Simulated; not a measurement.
# CaWO4 (C2/c): the host for defect calculations

Before any defect goes in: CaWO4 (C2/c) at rest, and how it screens a charge.

Main program and level: unnamed code; plane-wave PAW DFT, LDA; relaxation of the host's cell and atoms; PAW set soft_1, in the first sound run; inputs show where later runs differ.

Report form: the programs' logs are mostly left out.

### Step 1. The structure

The structure is monoclinic, space group C2/c (No. 15). Conventional cell: a = 7.412 Å, b = 11.374 Å, c = 5.288 Å, α = 90.00°, β = 133.01°, γ = 90.00°. Nearest to Ca lie 8 O at 2.43 to 2.57 Å. Nearest to W lie 4 O at 1.82 to 1.84 Å. Nearest to O lie 1 W at 1.82 Å and 2 Ca at 2.46 to 2.48 Å. Nearest to O lie 1 W at 1.84 Å and 2 Ca at 2.43 to 2.57 Å. Farther neighbours and most contacts between anions are not listed.

### Step 2. Host cell relaxation

Cell and atoms are relaxed together, until forces and stress fall under their thresholds.

The input, cell/input.yaml:

```yaml
crystal:
  lattice:
    - [3.7058642, -5.687222, 0.0]
    - [3.7058642, 5.687222, 0.0]
    - [-3.607128, 0.0, 3.8669312]
  atoms:
    - { symbol: Ca, position: [0.627527, 0.372473, 0.25] }
    - { symbol: Ca, position: [0.372473, 0.627527, 0.75] }
    - { symbol: W, position: [0.116432, 0.883568, 0.25] }
    - { symbol: W, position: [0.883568, 0.116432, 0.75] }
    - { symbol: O, position: [0.938902, 0.358789, 0.658048] }
    - { symbol: O, position: [0.641211, 0.061098, 0.841952] }
    - { symbol: O, position: [0.061098, 0.641211, 0.341952] }
    - { symbol: O, position: [0.358789, 0.938902, 0.158048] }
    - { symbol: O, position: [0.273271, 0.20704, 0.648607] }
    - { symbol: O, position: [0.79296, 0.726729, 0.851393] }
    - { symbol: O, position: [0.726729, 0.79296, 0.351393] }
    - { symbol: O, position: [0.20704, 0.273271, 0.148607] }
basis:
  ecutwfc: 420
  xc_grid: 2
hamiltonian:
  xc: lda
  pseudopotentials: { kind: paw, paw: { folder: soft_1 }, xc_functional: pbe }
kpoints:
  mp_grid: { grid: [6, 6, 7] }
scf:
  occupations: { method: fixed }
  max_iter: 100
relax:
  f_tol: 0.005
  max_steps: 60
  cell: {}
output:
  forces: true
  stress: true
checkpoint:
  write: "../cell.run"
  compress: false
  write_wavefunctions: false
  write_every: 100000
```

Started as:

```console
$ dft run input.yaml --threads 4 --pin off --max-ram 15073MiB --backend cpu --events-out ev --progress --plain --runs-dir out
```

Run time: 87 s. Hardware: 4 threads of Arm Neoverse V2, shared host; peak memory 0.81 GiB; 5.7 min of CPU time.

Relaxation path:

```tsv
step	energy less that of the first step (eV)	largest force component (eV/Å)	pressure (GPa)	volume (Å³)
1	0.0000	1.2562	-14.90	163.00
2	-0.7617	0.2021	2.56	144.13
3	-0.7719	0.0539	-0.33	147.00
4	-0.7765	0.0210	-0.09	146.50
5	-0.7776	0.0079	0.04	146.34
6	-0.7776	0.0046	0.01	146.37
7	-0.7464	0.0037	-0.38	146.37
8	-0.7488	0.0091	0.02	145.86
9	-0.7489	0.0373	-0.19	145.78
10	-0.7490	0.0008	0.00	145.81
11*	-0.7472	0.0008	-0.01	145.81
```

Relaxation steps marked * repeat the geometry before them on a plane-wave basis chosen anew for their cell, so energy and pressure can jump there. The log counts 2 steps on a newly chosen plane-wave basis, not all of them marked here; energy and pressure can jump at such steps. Relaxation step 9 was tried and not accepted.

The run keeps the 4 symmetry operations that it works with, so distortions that break them were not tested.

```tsv
cell as run	before	after	change
a (Å)	6.788	6.573	-3.2 %
b (Å)	6.788	6.573	-3.2 %
c (Å)	5.288	5.093	-3.7 %
α (°)	111.86	112.19	+0.3 %
β (°)	111.86	112.19	+0.3 %
γ (°)	113.82	113.67	-0.1 %
volume (Å³/atom)	13.58	12.15	-10.5 %
```

The atoms that moved most (Å, as changes of fractional coordinates times the final cell):

```tsv
atom	dx	dy	dz	length
O10	0.041	-0.014	-0.045	0.062
O12	-0.041	0.014	0.045	0.062
O11	0.041	0.014	-0.045	0.062
O9	-0.041	-0.014	0.045	0.062
O7	-0.027	-0.016	-0.033	0.045
O8	0.027	-0.016	0.033	0.045
O5	0.027	0.016	0.033	0.045
O6	-0.027	0.016	-0.033	0.045
```

Numbers from this step:

| Quantity | Value |
| --- | --- |
| pressure | -0.01274 GPa |

The relaxation ends with a largest force component of 8.3e-4 eV/Å and a pressure of -0.01 GPa.

### Step 3. Dielectric tensors of the host

The response to a uniform electric field gives the electronic dielectric tensor.

This step: plane-wave PAW DFPT, PBEsol; dielectric tensors, Born charges and zone-centre modes of the host; PAW set soft_1.

The input, eps/input.yaml:

```yaml
crystal:
  lattice:
    - [3.5957385835, -5.5020994291, -0.0077791043]
    - [3.5957385835, 5.5020994291, -0.0077791043]
    - [-3.5080536913, 0.0, 3.6926760511]
  atoms:
    - { symbol: Ca, position: [0.6262354619, 0.3737645381, 0.25] }
    - { symbol: Ca, position: [0.3737645381, 0.6262354619, 0.75] }
    - { symbol: W, position: [0.1183950208, 0.8816049792, 0.25] }
    - { symbol: W, position: [0.8816049792, 0.1183950208, 0.75] }
    - { symbol: O, position: [0.94548608, 0.3683220218, 0.6668945124] }
    - { symbol: O, position: [0.6316779782, 0.05451392, 0.8331054876] }
    - { symbol: O, position: [0.05451392, 0.6316779782, 0.3331054876] }
    - { symbol: O, position: [0.3683220218, 0.94548608, 0.1668945124] }
    - { symbol: O, position: [0.2747473796, 0.2060116049, 0.6607408981] }
    - { symbol: O, position: [0.7939883951, 0.7252526204, 0.8392591019] }
    - { symbol: O, position: [0.7252526204, 0.7939883951, 0.3392591019] }
    - { symbol: O, position: [0.2060116049, 0.2747473796, 0.1607408981] }
basis:
  ecutwfc: 420
hamiltonian:
  xc: pbesol
  pseudopotentials: { kind: paw, paw: { folder: soft_1 }, xc_functional: pbe }
kpoints:
  mp_grid: { grid: [5, 5, 7] }
scf:
  occupations: { method: fixed }
  max_iter: 100
phonons:
  method: dfpt
  dielectric: true
  rigid_motions: translations
```

Run time: 10 min. Hardware: 4 threads; peak memory 3.1 GiB.

Electronic dielectric tensor:

```
 4.05  0.00 -0.09
 0.00  4.14  0.00
-0.09  0.00  4.05
```

Static dielectric tensor:

```
16.90  0.00 -3.92
 0.00 10.50  0.00
-3.92  0.00 13.54
```

The principal values of the electronic dielectric tensor are 3.96, 4.14 and 4.14. The principal values of the static dielectric tensor are 10.50, 10.96 and 19.48.

### Step 4. Primitive cell on a dense mesh

A dense mesh gives the host's converged energy, against which the supercell's sampling is tested.

This step: plane-wave PAW DFT, LDA; single point of the host's primitive cell on a dense mesh; PAW set soft_1.

dense/input.yaml, as its differences from eps/input.yaml of step 3:

```diff
@@ -20,13 +20,10 @@
   ecutwfc: 420
+  xc_grid: 2
 hamiltonian:
-  xc: pbesol
+  xc: lda
   pseudopotentials: { kind: paw, paw: { folder: soft_1 }, xc_functional: pbe }
 kpoints:
-  mp_grid: { grid: [5, 5, 7] }
+  mp_grid: { grid: [6, 6, 7] }
 scf:
-  occupations: { method: fixed }
-  max_iter: 100
-phonons:
-  method: dfpt
-  dielectric: true
-  rigid_motions: translations
+  occupations: { method: fermi_dirac, width: 0.01 }
+  max_iter: 80
```

It took 10 s on 4 threads; peak memory 0.75 GiB.

### Step 5. Self-consistent run

This step: plane-wave PAW DFT, LDA; single point of the defect-free supercell, a test of its k-points; PAW set soft_1.

System of this step: CaWO4 (C2/c). Symmetry: C2/c, No. 15, monoclinic system. Conventional cell: a = 7.191 Å, b = 11.004 Å, c = 5.093 Å, α = 90.00°, β = 133.66°, γ = 90.00°. Nearest to Ca lie 8 O at 2.38 to 2.40 Å. W has 4 O at 1.78 to 1.80 Å nearest. Nearest to O lie 1 W at 1.78 Å and 2 Ca at 2.38 to 2.39 Å. Nearest to O lie 1 W at 1.80 Å and 2 Ca at 2.38 to 2.40 Å. Farther neighbours and most contacts between anions are not listed.

The input, pristine.sampling/input.yaml:

```yaml
crystal:
  lattice:
    - [3.5957385835, -5.5020994291, -0.0077791043]
    - [3.5957385835, 5.5020994291, -0.0077791043]
    - [-7.0161073825, 0.0, 7.3853521022]
  atoms:
    - { symbol: Ca, position: [0.6262354619, 0.3737645381, 0.125] }
    - { symbol: Ca, position: [0.3737645381, 0.6262354619, 0.375] }
    - { symbol: W, position: [0.1183950208, 0.8816049792, 0.125] }
    - { symbol: W, position: [0.8816049792, 0.1183950208, 0.375] }
    - { symbol: O, position: [0.94548608, 0.3683220218, 0.3334472562] }
    - { symbol: O, position: [0.6316779782, 0.05451392, 0.4165527438] }
    - { symbol: O, position: [0.05451392, 0.6316779782, 0.1665527438] }
    - { symbol: O, position: [0.3683220218, 0.94548608, 0.0834472562] }
    - { symbol: O, position: [0.2747473796, 0.2060116049, 0.330370449] }
    - { symbol: O, position: [0.7939883951, 0.7252526204, 0.419629551] }
    - { symbol: O, position: [0.7252526204, 0.7939883951, 0.169629551] }
    - { symbol: O, position: [0.2060116049, 0.2747473796, 0.080370449] }
    - { symbol: Ca, position: [0.6262354619, 0.3737645381, 0.625] }
    - { symbol: Ca, position: [0.3737645381, 0.6262354619, 0.875] }
    - { symbol: W, position: [0.1183950208, 0.8816049792, 0.625] }
    - { symbol: W, position: [0.8816049792, 0.1183950208, 0.875] }
    - { symbol: O, position: [0.94548608, 0.3683220218, 0.8334472562] }
    - { symbol: O, position: [0.6316779782, 0.05451392, 0.9165527438] }
    - { symbol: O, position: [0.05451392, 0.6316779782, 0.6665527438] }
    - { symbol: O, position: [0.3683220218, 0.94548608, 0.5834472562] }
    - { symbol: O, position: [0.2747473796, 0.2060116049, 0.830370449] }
    - { symbol: O, position: [0.7939883951, 0.7252526204, 0.919629551] }
    - { symbol: O, position: [0.7252526204, 0.7939883951, 0.669629551] }
    - { symbol: O, position: [0.2060116049, 0.2747473796, 0.580370449] }
basis:
  ecutwfc: 420
  xc_grid: 2
hamiltonian:
  xc: lda
  pseudopotentials: { kind: paw, paw: { folder: soft_1 }, xc_functional: pbe }
kpoints:
  mp_grid: { grid: [1, 1, 1] }
scf:
  occupations: { method: fermi_dirac, width: 0.01 }
  max_iter: 80
```

Run time: 1 s. Hardware: 4 threads; peak memory 0.38 GiB.

Numbers from this step:

```yaml
energy_over_dense_mesh: 0.02086 eV/atom
```

### Step 6. Defect free supercell relaxed from its symmetric sites

This cell, the one that will hold the defects, is built from the relaxed host. Its coarser k-points can move the atoms a little, so it is relaxed from the symmetric sites, as the reference for the test of stability.

This step: plane-wave PAW DFT, LDA; relaxation of the defect-free supercell from its symmetric sites; PAW set soft_1.

pristine.symmetric/input.yaml, as its differences from pristine.sampling/input.yaml of step 5:

```diff
@@ -41 +41,12 @@
   max_iter: 80
+output:
+  forces: true
+relax:
+  f_tol: 0.01
+  max_steps: 60
+  escape_saddle: false
+checkpoint:
+  write: "../pristine.symmetric.run"
+  compress: false
+  write_wavefunctions: false
+  write_every: 100000
```

Elapsed: 5.3 s, on 4 threads; peak memory 0.4 GiB.

The steps of the relaxation:

```tsv
step	energy less that of the first step (eV)	largest force component (eV/Å)
1	0.0000	0.2495
2	-0.0426	0.1241
3	-0.0558	0.0316
4	-0.0572	0.1064
5	-0.0581	0.0153
6	-0.0582	0.0140
7	-0.0583	0.0042
```

The run keeps the 8 symmetry operations that it works with, so distortions that break them were not tested.

The atoms that moved most (Å):

```tsv
atom	dx	dy	dz	length
O23	-0.030	0.022	0.014	0.040
O22	-0.030	-0.022	0.014	0.040
O12	0.030	0.022	-0.014	0.040
O9	0.030	-0.022	-0.014	0.040
O11	-0.030	0.022	0.014	0.040
O10	-0.030	-0.022	0.014	0.040
O21	0.030	-0.022	-0.014	0.040
O24	0.030	0.022	-0.014	0.040
```

The relaxed structure:

```xyz
24
Lattice="3.5957 -5.5021 -0.0078 3.5957 5.5021 -0.0078 -7.0161 0.0000 7.3854" Properties=species:S:1:pos:R:3 pbc="T T T"
Ca    2.7187   -1.3743    0.9154
Ca    0.9647    1.3743    2.7617
W     2.7187    4.1736    0.9154
W     0.9647   -4.1736    2.7617
O     2.4002   -3.1846    2.4216
O    -0.4708   -3.1846    3.1019
O     1.2832    3.1846    1.2555
O     4.1542    3.1846    0.5753
O    -0.5593   -0.4003    2.4224
O     2.4887   -0.4003    3.1011
O     4.2427    0.4003    1.2547
O     1.1948    0.4003    0.5761
Ca   -0.7893   -1.3743    4.6081
Ca   -2.5434    1.3743    6.4544
W    -0.7893    4.1736    4.6081
W    -2.5434   -4.1736    6.4544
O    -1.1078   -3.1846    6.1143
O    -3.9789   -3.1846    6.7945
O    -2.2248    3.1846    4.9482
O     0.6462    3.1846    4.2679
O    -4.0673   -0.4003    6.1151
O    -1.0194   -0.4003    6.7937
O     0.7346    0.4003    4.9474
O    -2.3133    0.4003    4.2687
```

The relaxation ends 2.4 meV an atom lower, with a largest force component of 0.0042 eV/Å.

### Step 7. Defect free supercell relaxed from displaced atoms

This step: plane-wave PAW DFT, LDA; relaxation of the defect-free supercell from random displacements, a test of the host's stability; PAW set soft_1.

pristine.rattled/input.yaml, as its differences from pristine.symmetric/input.yaml of step 6:

```diff
@@ -45,6 +45,6 @@
   f_tol: 0.01
-  max_steps: 60
-  escape_saddle: false
+  max_steps: 120
+  random_displacement: { amplitude: 0.08, seed: 9038 }
 checkpoint:
-  write: "../pristine.symmetric.run"
+  write: "../pristine.rattled.run"
   compress: false
```

Run time: 4.5 s. Hardware: 4 threads; peak memory 0.36 GiB.

The steps of the relaxation:

```tsv
step	energy less that of the first step (eV)	largest force component (eV/Å)
1	0.0000	3.7222
2	-0.7625	1.0511
3	-0.9717	0.1993
4	-0.9819	0.0272
5	-0.9822	0.0051
```

The atoms that moved most (Å, from the sites as typed, ahead of the random displacement, the mean shift of all atoms taken out):

```tsv
atom	dx	dy	dz	length
O24	0.031	0.023	-0.015	0.041
O21	0.031	-0.022	-0.014	0.041
O9	0.030	-0.023	-0.015	0.041
O12	0.031	0.022	-0.014	0.041
O22	-0.030	-0.022	0.015	0.041
O23	-0.030	0.022	0.015	0.040
O11	-0.031	0.022	0.015	0.040
O10	-0.030	-0.022	0.015	0.040
```

The relaxed structure:

```xyz
24
Lattice="3.5957 -5.5021 -0.0078 3.5957 5.5021 -0.0078 -7.0161 0.0000 7.3854" Properties=species:S:1:pos:R:3 pbc="T T T"
Ca    2.7326   -1.3924    0.9152
Ca    0.9783    1.3567    2.7617
W     2.7325    4.1545    0.9151
W     0.9783   -4.1904    2.7613
O     2.4143   -3.2017    2.4213
O    -0.4576   -3.2016    3.1012
O     1.2965    3.1657    1.2549
O     4.1685    3.1659    0.5750
O    -0.5450   -0.4187    2.4213
O     2.5020   -0.4181    3.1017
O     4.2560    0.3826    1.2552
O     1.2092    0.3828    0.5751
Ca   -0.7755   -1.3923    4.6077
Ca   -2.5293    1.3567    6.4541
W    -0.7755    4.1550    4.6078
W    -2.5294   -4.1903    6.4544
O    -1.0935   -3.2016    6.1141
O    -3.9654   -3.2015    6.7940
O    -2.2114    3.1661    4.9475
O     0.6603    3.1663    4.2676
O    -4.0527   -0.4184    6.1141
O    -1.0060   -0.4184    6.7944
O     0.7482    0.3828    4.9482
O    -2.2989    0.3829    4.2676
```

The relaxation ends 41 meV an atom lower than the displaced start, with a largest force component of 0.0051 eV/Å.

### Step 8. What came out

```yaml
primitive_cell_vectors_lengths: 6.573, 6.573, 5.093 Å
electronic_dielectric_constant: principal values (3.96, 4.14, 4.14)
static_dielectric_constant: principal values (10.50, 10.96, 19.48)
gap_on_the_k_mesh_of_the_response_run_pbesol: 4.05 eV
supercell_relaxed_in_its_symmetry_less_the_displaced_and_relaxed_one: 0.000 eV
energy_an_atom_at_the_zone_centre_alone_less_that_on_the_dense_mesh: 0.021 eV
```

In words: Step 6: First to last step the energy falls by 0.058 eV; the largest move, 0.040 Å, is that of O23 and 7 other atoms alike. Step 7: The energy fell by 0.982 eV from the randomly displaced start; against the sites as typed, O24 ends farthest off, by 0.04 Å, once the mean shift is taken out. The displaced cell ends within 0.01 eV of the symmetric one relaxed in its symmetry, so no lower structure shows in this supercell. The k-mesh can miss the band edges, so this gap is an upper bound at this level. All at zero temperature.

[Logs are printed without paths, hosts, clocks, repeated set-up lines and the standing remarks that a program may print on its own settings, such as how far it seeks lower states.]

[Hosts, paths, dates, database ids (printed as entryN), source tags and the programs' standing remarks are cut or masked in the printed files.]

[Runs of the host that timed out are not shown.]

[For some hosts the program warned that the k-mesh of the response run may be too coarse for force constants and the static dielectric constant; such warnings are not always shown.]
